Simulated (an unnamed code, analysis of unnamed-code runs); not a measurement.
# V_K centre in CaF2: hyperfine coupling, PBE0 with 0.4 exact exchange, part 2 of 2

Aim: the hyperfine coupling of the V_K centre in CaF2, to be set beside the measurement. Set-up: PBE0 with 0.4 exact exchange, 96-site cell, PBE lattice, 420 eV, k: the zone centre alone, relaxed with the hybrid. The model is a cell of 96 host atoms. The isotropic coupling follows from the spin density at the nucleus, the nuclear g-factor and the total spin. The share of exact exchange is raised towards the value that wide-gap hosts need.

unnamed code; PBE0 with 0.4 exact exchange, 96-site cell, PBE lattice, 420 eV, k: the zone centre alone, relaxed with the hybrid.

So far: The starting structure; Relaxation, charge +1.

In doubt: the hybrid run may have settled on a false gap or state (step 2), so the values of those runs are not to be relied on.

**2. Relaxation, charge +1 (continued)**

Level of this step: plane-wave PAW DFT, PBE0 form with 0.4 exact exchange; relaxation of all atoms of a defect supercell (unnamed code).

The steps of the relaxation:

| step | energy less that of the first step (eV) | largest force component (eV/Å) |
| --- | --- | --- |
| 1 | 0.0000 | 2.6438 |
| 2 | -1.2624 | 0.3268 |
| 3 | -1.4292 | 0.1996 |
| 4 | -1.4369 | 0.1910 |
| 5 | -1.4608 | 0.0155 |
| 6 | -1.4608 | 0.0154 |

The run keeps the 8 symmetry operations that it works with, so distortions that break them were not tested.

The atoms that moved most (Å):

```
atom      dx      dy      dz  length
Ca16   0.000  -0.175   0.175   0.247
Ca27   0.000   0.175  -0.175   0.247
 F54  -0.145   0.000   0.000   0.145
 F60   0.145   0.000   0.000   0.145
Ca37  -0.051   0.076   0.076   0.119
Ca85   0.051   0.076   0.076   0.119
 Ca2  -0.051  -0.076  -0.076   0.119
Ca50   0.051  -0.076  -0.076   0.119
```

Neighbours of the ideal centre at the end:

| atom | distance (Å) |
| --- | --- |
| F12 | 0.950 |
| F6 | 0.950 |
| Ca16 | 2.195 |
| Ca27 | 2.195 |
| F22 | 3.053 |
| F31 | 3.053 |
| F20 | 3.053 |
| F33 | 3.053 |
| F9 | 3.053 |
| F10 | 3.053 |
| F8 | 3.053 |
| F7 | 3.053 |

Read from the output:

* free energy: -110130.6911 eV
* total moment: 1 μB
* integral of the absolute spin density: 1.157 μB
* spin contamination: 0.009059

The relaxation ends 15 meV an atom lower, with a largest force component of 0.015 eV/Å.

**3. Contact spin densities**

The relaxed structure is kept, and the final numbers are taken at the final level and k-points.

This step: plane-wave PAW DFT, PBE0 form with 0.4 exact exchange; single point of a defect supercell.

point/input.yaml reads:

```yaml
crystal:
  lattice:
    - [11.02087041, 0.0, 0.0]
    - [0.0, 11.02087041, 0.0]
    - [0.0, 0.0, 11.02087041]
  atoms:
    - { symbol: Ca, position: [-2.24e-07, -0.001044379, -0.001044379] }
    - { symbol: Ca, position: [-0.004662831, 0.24313116, 0.24313116] }
[... 3 atom lines left out ...]
    - { symbol: F, position: [0.163813716, 0.375, 0.375] }
    - { symbol: F, position: [0.376770938, 0.128763572, 0.3787389] }
    - { symbol: F, position: [0.376770938, 0.3787389, 0.128763572] }
    - { symbol: F, position: [0.123229062, 0.128763572, 0.3787389] }
    - { symbol: F, position: [0.123229062, 0.3787389, 0.128763572] }
[... 1 atom line left out ...]
    - { symbol: F, position: [0.336186284, 0.375, 0.375] }
[... 3 atom lines left out ...]
    - { symbol: Ca, position: [0.25, 0.234152407, 0.515847593] }
[... 3 atom lines left out ...]
    - { symbol: F, position: [0.376770938, 0.3712611, 0.621236428] }
[... 1 atom line left out ...]
    - { symbol: F, position: [0.123229062, 0.3712611, 0.621236428] }
[... 4 atom lines left out ...]
    - { symbol: Ca, position: [0.25, 0.515847593, 0.234152407] }
[... 3 atom lines left out ...]
    - { symbol: F, position: [0.376770938, 0.621236428, 0.3712611] }
[... 1 atom line left out ...]
    - { symbol: F, position: [0.123229062, 0.621236428, 0.3712611] }
[... 62 atom lines left out ...]
    - { symbol: F, position: [0.875143324, 0.875, 0.875] }
total_charge: 1
basis:
  ecutwfc: 420
  xc_grid: 2
hamiltonian:
  xc: { preset: pbe0, exx: 0.4 }
kpoints:
  mp_grid: { grid: [1, 1, 1] }
magnetization:
  spin_polarized: true
  initial_magnetization: 1
  spin_locking: { lock_magnetization: hard }
scf:
  occupations: { method: fermi_dirac, width: 0.01 }
  max_iter: 120
output:
  forces: true
  efg: {}
  eigenvalues: true
checkpoint:
  read: "../relax.run"
```

Command:

```bash
dft run input.yaml --threads 4 --pin off --max-ram 14131MiB --backend cpu --events-out ev --progress --plain --runs-dir out
```

Numbers of over 12 decimals in the logs are rounded to 6 here.

Output:

```text
[...]
Crystal: 96 atoms, lattice volume = 1338.590 Å³
Basis set: ecut = 420 eV, 26145 PW (Γ), exchange–correlation on 150×150×150 points (8 copies of the dense FFT grid, shifted against one another)
Bands: 480, of which v1, the nominal top of the filled ones, is band 384 counted from 1 (383 counted from 0)
Symmetry: 8 space group operations
[...]
k-points: 1
[...]
Stability of the state it starts from, as read at its close in the collinear treatment: not read, because the functional holds exact exchange (a hybrid, or Hartree-Fock), whose exchange loop this test does not read (fock_operator); its run was given moments
[...]
Frozen-core exchange: fock
[...]
atom  12  F  V_zz =   +27.390396   η = 0.0963   by run symmetry: allowed
[...]
atom  16  Ca V_zz =    +0.183256   η = 0.9061   by run symmetry: allowed
[...]
atom  20  F  V_zz =    -0.589434   η = 0.3856   by run symmetry: allowed
[...]
atom  22  F  V_zz =    -0.589434   η = 0.3856   by run symmetry: allowed
[...]
atom  27  Ca V_zz =    +0.183256   η = 0.9061   by run symmetry: allowed
[...]
atom  31  F  V_zz =    -0.589434   η = 0.3856   by run symmetry: allowed
[...]
atom  33  F  V_zz =    -0.589434   η = 0.3856   by run symmetry: allowed
[...]
--- Band table (eV) ---
[...]
[key lines of the parts left out:]
Magnetization: 1.0000 μB (384.0000 up, 383.0000 down)
Free energy (F): -110130.691081 eV
Fermi energy:    2.655495 (↑ 5.663181, ↓ 2.652009) eV
```

The job ended after 8.6 min (4 threads of Arm Neoverse V2, shared host; peak memory 5.7 GiB).

Numbers from this step:

- free energy: -110130.6911 eV
- total moment: 1 μB
- integral of the absolute spin density: 1.157 μB
- spin contamination: 0.009059

The largest moments in the atoms' spheres: F6 0.49, F12 0.49, F60 0.00, F54 0.00, Ca16 0.00, Ca27 0.00 μB.

Isotropic hyperfine couplings from the contact spin densities (Fermi contact term with core polarisation, no dipolar part), the largest:

```
atom  isotope  distance from the centre (Å)  contact spin density (e/Å³)  A (MHz)
  F6      19F                          0.95                         1.11    694.8
 F12      19F                          0.95                         1.11    694.8
 F54      19F                          3.99                       0.0122      7.6
 F60      19F                          3.99                       0.0122      7.6
Ca16     43Ca                          2.20                      -0.0651      2.9
Ca27     43Ca                          2.20                      -0.0651      2.9
  F7      19F                          3.05                     -0.00258     -1.6
  F8      19F                          3.05                     -0.00258     -1.6
  F9      19F                          3.05                     -0.00258     -1.6
 F10      19F                          3.05                     -0.00258     -1.6
```

**4. Outcome**

```json
{
 "19F of the F2- molecule, contact part": "694.8 MHz",
 "integral of the absolute spin density": "1.16 μB",
 "time of the whole chain": "1.5 h on 4 threads"
}
```

19F of the F2- molecule, contact part: computed 694.8 MHz, measured 748.3 MHz; 53.4 MHz (7 %) below the measurement. Only the isotropic (Fermi contact) part is computed, with core polarisation; no vibrational averaging. Limits: the zone centre alone is a coarse sampling for this cell.

[Logs are printed without paths, hosts, clocks, repeated set-up lines and the standing remarks that a program may print on its own settings, such as how far it seeks lower states.]

[Hosts, paths, dates, database ids (printed as entryN), source tags and the programs' standing remarks are cut or masked in the printed files.]

[For some hosts the program warned that the k-mesh of the response run may be too coarse for force constants and the static dielectric constant; such warnings are not shown here.]
